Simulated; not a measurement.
## The ZnSe/CdS superlattice along [001]: levels across the interface

Wanted: how the levels line up in the ZnSe/CdS superlattice along [001]. Spin–orbit coupling is left out of the bands unless a step names it.

Program: an electronic-structure code. Level of theory: DFT, LDA, plane-wave PAW, default files, scalar-relativistic. Results are calculated unless marked as measured.

## (1) The starting structure

The cell holds 16 atoms: 4 Zn, 4 Se, 4 Cd and 4 S. Cell: a = 4.008 Å, b = 4.008 Å, c = 22.648 Å, α = 90.0°, β = 90.0°, γ = 90.0°. It derives from ZnSe and CdS. How the cell was made: superlattice; lower half ZnSe; upper half CdS; 8 atomic planes a side; in-plane lattice 5.6676 Å as the cubic edge. The structure's axis is c.

## (2) Layer-resolved bands, DOS and potential

The main run: states along the in-plane path, weighed by the side they lie on, with the projected DOS and the planar potential.

The input, input.yaml:

```yaml
crystal:
  lattice:
    - [4.0075983931, 0.0, 0.0]
    - [0.0, 4.0075983931, 0.0]
    - [0.0, 0.0, 22.6477071837]
  atoms:
    - { symbol: Zn, position: [0.0, 0.0, -0.0032974969] }
    - { symbol: Se, position: [0.5, 0.0, 0.0566419579] }
    - { symbol: Zn, position: [0.5, 0.5, 0.1165993864] }
    - { symbol: Se, position: [0.0, 0.5, 0.1766496144] }
    - { symbol: Zn, position: [0.0, 0.0, 0.2367336029] }
    - { symbol: Se, position: [0.5, 0.0, 0.2967864311] }
    - { symbol: Zn, position: [0.5, 0.5, 0.3569355933] }
    - { symbol: Se, position: [0.0, 0.5, 0.4164859903] }
    - { symbol: Cd, position: [0.0, 0.0, 0.4883566456] }
    - { symbol: S, position: [0.5, 0.0, 0.5533719139] }
    - { symbol: Cd, position: [0.5, 0.5, 0.6184579069] }
    - { symbol: S, position: [0.0, 0.5, 0.6834214477] }
    - { symbol: Cd, position: [0.0, 0.0, 0.7484245517] }
    - { symbol: S, position: [0.5, 0.0, 0.8133830053] }
    - { symbol: Cd, position: [0.5, 0.5, 0.8783889438] }
    - { symbol: S, position: [0.0, 0.5, 0.9437343131] }
kpoints:
  mp_grid: { grid: [6, 6, 1] }
scf:
  occupations: { method: fermi_dirac, width: 0.02 }
  n_extra_bands: 19
hamiltonian:
  xc: lda
  pseudopotentials: { kind: paw }
output:
  forces: true
  stress: true
  write_potential: true
  volumetric_format: []
  dos:
    projected: true
    de: 0.05
    e_range: [-30, 12]
    nscf_kmesh: { grid: [10, 10, 2] }
    method: { smearing: { sigma: 0.1, scheme: gaussian } }
  eigenstates:
    kpoints:
      - [0.5, 0.5, 0.0]
      - [0.46428571, 0.46428571, 0.0]
      - [0.42857143, 0.42857143, 0.0]
      - [0.39285714, 0.39285714, 0.0]
      - [0.35714286, 0.35714286, 0.0]
      - [0.32142857, 0.32142857, 0.0]
      # [... 26 more points ...]
      - [0.5, 0.4, 0.0]
      - [0.5, 0.45, 0.0]
    e_range: [-8.0, 6.0]
    unfold:
      supercell_matrix: [[1, 0, 0], [0, 1, 0], [0, 0, 1]]
      layers: { axis: 3, edges: [0.12193, 0.30257, 0.61821, 0.80257] }
```

Run with:

```
$ dft run input.yaml --threads 3 --pin off --max-ram 8192MiB --backend cpu --events-out ev --progress --plain --runs-dir out
```

Numbers of over 12 decimals in the logs are rounded to 6 here.

Output:

```text
scf.n_extra_bands = 19 over 108 filled bands (N_el = 216.0): the run solves 127 bands
Engine: dft, x86_64-unknown-linux-gnu
Pseudopotentials: kind: paw
Pseudopotential: Zn, paw, valence charge 12, recommended cutoff 420 eV (normal), Zn.paw
Pseudopotential: Se, paw, valence charge 16, recommended cutoff 420 eV (normal), Se.paw
Pseudopotential: Cd, paw, valence charge 20, recommended cutoff 420 eV (normal), Cd.paw
Pseudopotential: S, paw, valence charge 6, recommended cutoff 420 eV (normal), S.paw
Functional definition: SPW92
  exchange = slater_x
  correlation = pw_c
Crystal: 16 atoms, lattice volume = 363.741 Å³
Basis set: ecut = 420 eV, 7107 PW (Γ)
Bands: 127, of which v1, the nominal top of the filled ones, is band 108 counted from 1 (107 counted from 0)
Symmetry: 4 space group operations
Space group: Pmm2 (ITA 25), of the structure as read, at distance tolerance 7.1e-5 Å
k-points: 16 of 36
Non-local potential: Zn, projectors of the file, l = 0: 2, l = 1: 2, l = 2: 3, l = 3: 1
Non-local potential: Se, projectors of the file, l = 0: 2, l = 1: 2, l = 2: 3, l = 3: 1
Non-local potential: Cd, projectors of the file, l = 0: 3, l = 1: 2, l = 2: 2, l = 3: 1
Non-local potential: S, projectors of the file, l = 0: 2, l = 1: 2, l = 2: 2
PAW form: soft (Blöchl's): semilocal exchange-correlation on the pseudo side does not see the compensation charge
PAW frozen core: Zn, regenerated for the run's functional, and the local potential with it (the file was generated under x = pbe(κ = 0.804, μ = 0.219515), c = pbe(β = 0.066725))
PAW frozen core: Se, regenerated for the run's functional, and the local potential with it (the file was generated under x = pbe(κ = 0.804, μ = 0.219515), c = pbe(β = 0.066725))
PAW frozen core: Cd, regenerated for the run's functional, and the local potential with it (the file was generated under x = pbe(κ = 0.804, μ = 0.219515), c = pbe(β = 0.066725))
PAW frozen core: S, regenerated for the run's functional, and the local potential with it (the file was generated under x = pbe(κ = 0.804, μ = 0.219515), c = pbe(β = 0.066725))
PAW one-centre angular grid: Zn, 590 points (default); XC on 64 Gauss nodes
PAW one-centre angular grid: Se, 590 points (default); XC on 64 Gauss nodes
PAW one-centre angular grid: Cd, 590 points (default); XC on 64 Gauss nodes
PAW one-centre angular grid: S, 110 points (default); XC on 64 Gauss nodes
Initial density: superposition of atomic densities (neutral atoms: chi_scale 0, normalization atom), corrected by the library's trained network
Initial wavefunctions: pseudopotential atomic-orbital guess
Functional: x = slater, c = lda
SCF iter   1: F=—  HF=-70477.995874 eV  |F-HF|=—  |Δ(HF+E_count)|=         —  Δρ=7.23e-3  dr2=1.97e-1  ethr=1.77e-3  ⟨swp⟩=6.0  Hψ=7116  notcnv=0  defer=21
preconditioner: auto → Resta (q_TF=auto, 2.501 Å⁻¹)  ε∞=5.5  [insulator: Δε(μ)=0.907 eV  Ē_g=10.969 eV  σ=0.020 eV  W_gap=1.00  n_scr=114 (ndim 8)  ℏωp=23.4 eV  f_vac=0.111  D(μ)=0.00/eV (n_scr^D=0)  ε∞_Penn≈5.5]
SCF iter   2: F=—  HF=-70477.950679 eV  |F-HF|=—  |Δ(HF+E_count)|=   4.52e-2  Δρ=3.08e-3  dr2=3.58e-2  ethr=9.14e-5  ⟨swp⟩=2.1  Hψ=3444  notcnv=0  defer=192
SCF iter   3: F=—  HF=-70477.942110 eV  |F-HF|=—  |Δ(HF+E_count)|=   8.57e-3  Δρ=1.33e-3  dr2=4.24e-3  ethr=1.66e-5  ⟨swp⟩=2.0  Hψ=2787  notcnv=0  defer=192
SCF iter   4: F=—  HF=-70477.941167 eV  |F-HF|=—  |Δ(HF+E_count)|=   9.43e-4  Δρ=5.80e-4  dr2=9.87e-4  ethr=1.96e-6  ⟨swp⟩=2.0  Hψ=2617  notcnv=0  defer=192
SCF iter   5: F=—  HF=-70477.940815 eV  |F-HF|=—  |Δ(HF+E_count)|=   3.51e-4  Δρ=1.54e-4  dr2=1.02e-4  ethr=4.57e-7  ⟨swp⟩=2.0  Hψ=2543  notcnv=0  defer=192
SCF iter   6: F=—  HF=-70477.940817 eV  |F-HF|=—  |Δ(HF+E_count)|=   1.55e-6  Δρ=5.56e-5  dr2=1.25e-5  ethr=4.74e-8  ⟨swp⟩=2.2  Hψ=2958  notcnv=0  defer=192
SCF iter   7: F=—  HF=-70477.941062 eV  |F-HF|=—  |Δ(HF+E_count)|=   2.45e-4  Δρ=1.63e-5  dr2=9.64e-7  ethr=5.77e-9  ⟨swp⟩=2.0  Hψ=3438  notcnv=0  defer=192
SCF iter   8: F=—  HF=-70477.941062 eV  |F-HF|=—  |Δ(HF+E_count)|=   3.72e-8  Δρ=1.18e-5  dr2=3.14e-7  ethr=4.46e-10  ⟨swp⟩=2.0  Hψ=3312  notcnv=0  defer=192
SCF iter   9: F=-70477.941062 eV  HF=-70477.941062 eV  |F-HF|=8.86e-9  |Δ(HF+E_count)|=   1.11e-7  Δρ=2.94e-6  dr2=2.93e-8  ethr=4.63e-11  ⟨swp⟩=12.6  Hψ=15769  notcnv=0
SCF 1 converged in 9 iterations: F = -70477.941062 eV  dr2 = 2.93e-8
  greatest PAW one-centre occupation: 1.000 electrons in one spin orbital (limit 2), on the Cd atom at site 8 (counted from 0), in its partial waves of l = 0
NSCF: frozen V_eff on 72 k-points
NSCF: frozen V_eff on 34 k-points
SCF converged after 9 iterations
Free energy (F): -70477.941062 eV
Harris-Foulkes:  -70477.941062 eV  (|F-HF|=8.86e-9)
Internal energy: -70477.941062 eV  (E = F + TS)
E sigma→0 (E₀):  -70477.941062 eV
Fermi energy:    7.765359 eV
--- Per-component energies (eV) ---
  E_band       = -3515.041548
  E_kinetic    = 3459.598921
  E_local      = -35008.257187  (includes V_loc(G=0)·N_el)
  E_nonlocal   = 391.437766
  E_hartree    = 16207.309128
  E_xc         = -2046.521774
  E_vxc        = -1848.520247  (∫ρ·V_xc dr)
  E_paw        = -32397.186301  (= ΣΔE_a)
  E_vpaw       = -2923.924862  (= ΣTr[D̂ρ^β])
  E_aug_tail   = -0.003727  (compensation charges beyond the density's cutoff)
  E_ewald      = -21103.094968
  E_core_change = 18.777080  (= ΣΔE_core)
  E_smearing   = -0.000000  (= −TS)
  E_closure    = 0.000000  (closes the sum)
  Σ components = -70477.941062   (vs F -70477.941062, Δ=0.00e0)
--- Forces (eV/Å), atoms counted from 1 ---
  atom   1  Zn     0.00000000     0.00000000    -0.00765837
  atom   2  Se     0.00000000     0.00000000     0.00768668
  atom   3  Zn     0.00000000     0.00000000    -0.00634563
  atom   4  Se     0.00000000     0.00000000     0.00381767
  atom   5  Zn     0.00000000     0.00000000    -0.00152552
  atom   6  Se     0.00000000     0.00000000     0.00032069
  atom   7  Zn     0.00000000     0.00000000     0.00151611
  atom   8  Se     0.00000000     0.00000000     0.00226968
  atom   9  Cd     0.00000000     0.00000000    -0.00356584
  atom  10  S      0.00000000     0.00000000     0.00282584
  atom  11  Cd     0.00000000     0.00000000    -0.00233242
  atom  12  S      0.00000000     0.00000000     0.00166927
  atom  13  Cd     0.00000000     0.00000000    -0.00332016
  atom  14  S      0.00000000     0.00000000     0.00408445
  atom  15  Cd     0.00000000     0.00000000    -0.00337462
  atom  16  S      0.00000000     0.00000000     0.00391306
  max |Σ_I F_I| component: 1.91e-5 eV/Å
--- Stress (GPa, compression-positive) ---
       -0.180150       0.000000       0.000000
        0.000000      -0.415007       0.000000
        0.000000       0.000000       0.010304
  P = ⅓ Tr σ = -0.1950 GPa (-1.950 kbar)
--- Band table (eV; the first three rows and the last of 16) ---
  k-point 0: bands = [... 104 lower, 6.8055, 7.1677, 7.2349, 7.3177, 8.2117, 9.5414, 9.5533, 10.1103, ... 15 higher]
  k-point 1: bands = [... 104 lower, 6.7635, 6.8697, 7.0709, 7.1401, 9.2200, 9.7033, 9.9496, 10.4756, ... 15 higher]
  k-point 2: bands = [... 104 lower, 6.5436, 6.5887, 6.6257, 6.8186, 9.8979, 9.9459, 10.2115, 10.2606, ... 15 higher]
  k-point 15: bands = [... 104 lower, 5.0022, 5.0530, 5.0567, 5.0584, 10.1700, 10.1822, 10.9302, 10.9808, ... 15 higher]
```

Elapsed: 4.4 min, on 3 threads of Intel Xeon at 2.80GHz (Skylake/Cascade Lake), shared host; peak memory 2.3 GiB; 12 min of CPU time.

Reading the cycles: dr2 is the Hartree energy of the density residual (eV), the measure of convergence; HF is the Harris–Foulkes estimate of the energy, which meets the free energy F at convergence.

Numbers from this step:

```
free energy                                    : -70477.9411 eV
Fermi energy                                   : 7.765 eV
symmetry operations                            : 4
pressure                                       : -0.1950 GPa
gap on the k-mesh                              : 0.8940 eV
zero of energy                                 : valence-band maximum
share of occupied states in no projected shell : 0.0113 of the occupied states in the window
```

A(k,E), total over k along the path and E. Zero: valence-band maximum.

Values in eV⁻¹, 12 rows by 16 columns, each cell a mean:
```
 3.6  4.0  3.1  5.5  5.5  3.0  2.5  3.0  4.7  3.5  2.5  2.9  5.7  5.2  4.7  3.6
 6.5  6.2  7.9  5.5  5.8  5.7  4.4  4.7  2.6  1.8  2.0  2.0  3.8  6.4  5.6  6.6
 3.7  3.3  1.5  1.7  2.3  3.5  4.5  4.1  4.0  4.4  4.3  4.2  3.6  2.3  3.7  3.7
 0.2  0.2  0.1  0.1  0.6  1.9  1.9  2.1  1.9  1.1  1.1  1.1  0.2  0.1  0.2  0.2
 0.1  0.1  0.1  0.1  0.2  0.5  1.1  0.7  0.2  0.2  0.2  0.2  0.1  0.1  0.1  0.1
 0.1  0.1  0.2  0.9  2.6  4.5  5.8  5.3  4.4  3.0  1.7  1.3  0.5  0.2  0.1  0.1
 0.4  1.3  4.8  6.1  5.6  5.9  5.8  5.6  5.8  7.6  8.8  9.5  8.0  4.6  1.2  0.4
12.1  9.8  6.6  6.1  7.7  6.6  6.1  6.2  5.4  3.5  3.3  3.4  5.8  8.9 11.0 12.1
 2.1  3.7  4.8  4.5  2.9  2.1  1.4  1.9  2.8  3.1  1.7  0.7  0.7  1.1  2.4  2.0
 6.0  6.2  5.1  4.1  2.8  2.6  2.4  2.6  3.1  4.3  4.7  5.1  5.5  6.3  6.6  6.0
 5.1  4.2  3.3  2.7  2.4  2.1  2.0  2.0  2.3  2.8  3.9  4.0  4.0  3.7  4.2  5.1
15.7 15.9 15.9 15.9 15.6 15.5 15.7 15.5 15.4 15.7 16.1 16.2 16.3 16.3 16.1 15.7
```
Columns: k along the path (Å⁻¹) from 0 to 2.68; rows upwards: E (eV) from -7.25 to 5.78.

A(k,E), ZnSe middle over k along the path and E. Zero: valence-band maximum.

Ten even steps from '0' (0.0 eV⁻¹) to '9' (8.5 eV⁻¹), each cell a mean:
```
11000000010000000001000000111111111
00110000111000000010000000000001100
00001221112100000100000000001110000
11111000001211111000001000011111111
00000000000011111111100011000000000
00000000000000000000000000000000000
00000000000000000000000000000000000
00000000000000000000000000000000000
00000000000000000000000000000000000
00000000000000100000000000000000000
00000000111111111111100000000000000
00000011111100000001122333210000000
00012211000011111111110011121110000
22321000111111111110000000012112322
22111111121000000010000000000111122
00001111000000000000000000000000000
00000000000000000000000000000000000
01111111100000000011100111111111110
11110000000000000000011111111111111
11111111100000000000010000011111111
88999999998888888888999999999999988
11111111222233333222211111111111111
```
Columns: k along the path (Å⁻¹) from 0 to 2.68; rows upwards: E (eV) from -7.25 to 5.78.

A(k,E), CdS middle over k along the path and E. Zero: valence-band maximum.

Ten even steps from '0' (0.02 eV⁻¹) to '9' (3.11 eV⁻¹), each cell a mean:
```
11001222132221112223433323444211111
11331234643201110232100000021234211
44345542122233333200000000112342344
55444332112311111222111110224544455
11211111210022222111111233220002211
00000000011111111112222111100000000
00000000000100100110000000000000000
00000000000010001000000000000000000
00000000000000100000000000000000000
00000000000000100000000000000000000
00000000001234444432210000000000000
00000012344432222234456666410000000
00002554322234444343443334676420000
35775321345544444422112211135767753
98544445342112221122100111111245589
00011222101100000111211000000000000
11122212110111111111011122222221111
55443322221110001122333333344445555
00000000000000000000001111110000000
00000000000000000000000000000000000
00000000000000000000000000000000000
66654332211000000011222222234556666
```
Columns: k along the path (Å⁻¹) from 0 to 2.68; rows upwards: E (eV) from -7.25 to 5.78.

Peaks of A(k,E) at the labelled points: for each region the eleven nearest the zero at most, each over 6 % of that point's highest, and the highest may be left out; weight and spread sum the levels within three half widths or 0.3 eV, so near peaks share levels. Peaks of the spectral function, the first 40 of 94 rows:

```
point    weight on  E (eV)  A (1/eV)  weight near the peak  rms spread of levels (eV)
    M        total   -5.19      6.25                     4                      0.091
    M        total   -4.99     12.66                     4                      0.091
    M        total   -4.47     13.07                     4                      0.079
    M        total   -2.83     18.26                    12                      0.122
    M        total   -2.59     32.13                    13                      0.151
    M        total   -2.27     17.09                     6                      0.135
    M        total    2.87      8.12                     2                      0.006
    M        total    3.71     19.77                     6                      0.044
    M        total    4.37     15.32                     4                      0.022
    M        total    5.25     8.268                     3                      0.112
    M        total    5.51     6.967                     4                      0.143
    M  ZnSe middle   -6.47     11.26                 5.407                      0.134
    M  ZnSe middle   -6.09     5.897                 2.911                      0.122
    M  ZnSe middle   -4.99     5.813                 1.486                      0.025
    M  ZnSe middle   -2.83     3.505                  1.89                      0.126
    M  ZnSe middle   -2.59     4.721                 2.081                      0.163
    M  ZnSe middle   -2.27     4.576                 1.327                      0.108
    M  ZnSe middle    2.87     1.472                 0.361                      0.006
    M  ZnSe middle    3.69     3.479                 1.068                      0.045
    M  ZnSe middle    4.37       2.1                 0.542                      0.021
    M  ZnSe middle    5.25     1.901                 0.685                      0.112
    M  ZnSe middle    5.53     1.634                 0.674                      0.123
    M   CdS middle   -7.05     4.885                  1.46                      0.039
    M   CdS middle   -4.49     5.387                 1.379                      0.018
    M   CdS middle   -2.83     2.827                 2.536                      0.099
    M   CdS middle   -2.61     8.179                 2.636                      0.117
    M   CdS middle   -2.29     1.475                 0.343                      0.122
    M   CdS middle    2.87     1.459                 0.358                      0.006
    M   CdS middle    3.69     3.813                 1.075                      0.035
    M   CdS middle    4.35     3.822                 0.982                      0.016
    M   CdS middle    5.23     1.095                 0.383                      0.111
    M   CdS middle    5.49     0.787                 0.477                      0.141
    Γ        total   -2.87     8.499                     2                      0.007
    Γ        total   -2.51     6.463                     2                       0.06
    Γ        total   -2.41     6.719                     3                      0.166
    Γ        total   -2.09     14.77                     4                      0.031
    Γ        total   -1.39     23.91                     6                       0.01
    Γ        total   -0.55     14.44                     4                      0.032
    Γ        total   -0.09      8.93                     3                      0.061
    Γ        total    0.89      4.22                     1                          0
```

The DOS has structure finer than the step of the table below, so its rows give means over 0.5 eV, whole bins alone (the curve runs from -15.2 to 6.03 eV). Peaks (eV: height): total -12.47: 36.2, -8.07: 60.2, -7.67: 65.4, -6.37: 79.7; Zn 3d -6.37: 77.4; Cd 4d -8.07: 55.4, -7.67: 63.7; S 3p -8.07: 4.15, -4.57: 5.41, -1.87: 7.63, -1.37: 7.46; Se 4p -6.67: 4.82, -4.87: 5.09, -1.77: 6.50, -1.27: 6.24.

* holds the states left over by the projection beside any projected weight of its own, shared among the starred shells. DOS against E, zero at the valence-band maximum; means over each step; 7 of 11 lines; values in states/eV/cell:

| E (eV) | total | Zn 3d | Cd 4d | S 3p | Se 4p | S 3s | Se 4s |
| --- | --- | --- | --- | --- | --- | --- | --- |
| -14.0 | 0 | 0 | 0 | 0 | 0 | 0 | 2.9e-5 |
| -13.5 | 0.683 | 0.00303 | 0.00128 | 4.7e-4 | 0.00305 | 0.0375 | 0.447 |
| -13.0 | 5.91 | 0.0791 | 0.0599 | 0.00586 | 0.0348 | 1.15 | 3.45 |
| -12.5 | 24.3 | 0.432 | 1.21 | 0.0194 | 0.0416 | 11.2 | 9.63 |
| -12.0 | 1.08 | 0.0186 | 0.0807 | 4.6e-4 | 5.1e-4 | 0.684 | 0.270 |
| -11.5 | 0 | 0 | 0 | 0 | 0 | 0 | 0 |
| -11.0 | 0 | 0 | 0 | 0 | 0 | 0 | 0 |
| -10.5 | 0 | 0 | 0 | 0 | 0 | 0 | 0 |
| -10.0 | 0 | 0 | 0 | 0 | 0 | 0 | 0 |
| -9.5 | 0 | 0 | 0 | 0 | 0 | 0 | 0 |
| -9.0 | 0 | 0 | 0 | 0 | 0 | 0 | 0 |
| -8.5 | 1.62 | 0.00135 | 1.48 | 0.129 | 0.00237 | 6.1e-4 | 2.8e-4 |
| -8.0 | 46.8 | 0.142 | 43.7 | 2.33 | 0.264 | 0.0593 | 0.0304 |
| -7.5 | 27.5 | 0.213 | 26.2 | 0.332 | 0.126 | 0.365 | 0.0466 |
| -7.0 | 10.1 | 5.45 | 3.51 | 0.124 | 0.458 | 0.356 | 0.00322 |
| -6.5 | 63.6 | 59.8 | 0.364 | 0.378 | 2.37 | 0.0676 | 0.0877 |
| -6.0 | 10.4 | 9.81 | 0.0810 | 0.0498 | 0.119 | 0.0337 | 0.168 |
| -5.5 | 0.592 | 0.0219 | 0.00704 | 0.129 | 0.280 | 0.00315 | 0.0101 |
| -5.0 | 8.20 | 0.521 | 0.0923 | 1.59 | 3.48 | 0.0614 | 0.130 |
| -4.5 | 10.9 | 0.571 | 0.313 | 4.18 | 2.39 | 0.182 | 0.193 |
| -4.0 | 4.96 | 0.315 | 0.242 | 1.69 | 1.20 | 0.185 | 0.161 |
| -3.5 | 3.30 | 0.203 | 0.166 | 1.10 | 0.955 | 0.142 | 0.124 |
| -3.0 | 9.51 | 0.380 | 0.311 | 3.91 | 3.85 | 0.117 | 0.106 |
| -2.5 | 12.3 | 0.371 | 0.404 | 5.84 | 4.62 | 0.0877 | 0.0826 |
| -2.0 | 14.9 | 0.415 | 0.509 | 6.95 | 5.93 | 0.0794 | 0.0735 |
| -1.5 | 14.0 | 0.398 | 0.514 | 6.37 | 5.86 | 0.0373 | 0.0385 |
| -1.0 | 11.2 | 0.383 | 0.396 | 4.46 | 5.44 | 0.0232 | 0.0258 |
| -0.5 | 5.16 | 0.212 | 0.165 | 1.55 | 3.03 | 0.00869 | 0.00850 |
| 0.0 | 0.900 | 0.0442 | 0.0230 | 0.170 | 0.639 | 0.00112 | 8.5e-4 |
| 0.5 | 0.00153 | 0 | 0 | 3.0e-5 | 1.0e-4 | 2.8e-4 | 1.7e-4 |
| 1.0 | 0.0253 | 0 | 0 | 8.6e-4 | 0.00123 | 0.00480 | 0.00251 |
| 1.5 | 0.233 | 9.5e-4 | 0.00109 | 0.0308 | 0.0237 | 0.0376 | 0.0116 |
| 2.0 | 0.491 | 0.00122 | 0.00178 | 0.0777 | 0.0418 | 0.0646 | 0.0240 |
| 2.5 | 2.06 | 0.00326 | 0.00336 | 0.263 | 0.182 | 0.169 | 0.0876 |
| 3.0 | 5.49 | 0.00944 | 0.00840 | 0.551 | 0.471 | 0.239 | 0.169 |
| 3.5 | 9.74 | 0.0172 | 0.0158 | 0.853 | 0.835 | 0.220 | 0.182 |
| 4.0 | 11.4 | 0.0200 | 0.0184 | 1.01 | 1.20 | 0.130 | 0.192 |
| 4.5 | 7.71 | 0.0106 | 0.0135 | 0.816 | 0.677 | 0.0480 | 0.0596 |
| 5.0 | 8.42 | 0.00983 | 0.0123 | 0.667 | 0.609 | 0.0207 | 0.0261 |
| 5.5 | 10.9 | 0.0104 | 0.0140 | 0.458 | 0.534 | 0.0173 | 0.0254 |

This run's widths, added to any smearing of the DOS itself: Gaussian 0.1 eV, Lorentzian 0.1 eV. Intensity against binding energy, zero at the valence-band maximum; values in % of the maximum within 13 eV:

```csv
binding energy (eV),21.2 eV,60 eV,600 eV,1486.7 eV,5950 eV
-1,0.706,0.0385,0.0740,0.0713,0.0940
0,8.64,0.178,0.522,0.605,0.933
1,80.7,1.95,4.82,5.31,7.81
2,94.9,2.62,5.87,6.25,9.28
3,62.9,1.80,4.23,4.54,7.38
4,21.4,1.15,2.38,2.49,5.24
5,44.3,1.29,3.95,4.35,9.48
6,8.71,4.89,13.7,6.72,3.57
7,12.3,9.57,13.4,10.7,8.42
8,86.7,88.5,78.2,88.4,74.8
9,1.16,1.04,1.04,1.08,0.954
10,0.392,0.301,0.342,0.345,0.395
11,0.216,0.170,0.230,0.259,0.519
12,-,0.503,0.985,1.45,4.70
13,-,1.04,3.06,5.30,22.7
14,-,0.0729,0.135,0.186,0.600
15,-,0.0402,0.0642,0.0770,0.198
```

[end of part 1 of 3]

[Logs are printed without paths, hosts, clocks, repeated set-up lines and the standing remarks that a program may print on its own settings, such as how far it seeks lower states.]

[Hosts, paths, dates, database ids (printed as entryN), source tags and the programs' standing remarks are cut or masked in the printed files.]

[Maps of the electrostatic potential energy from the program leave out the sawtooth potential of an applied field or a dipole correction, so their vacuum need not be flat; work functions include it.]
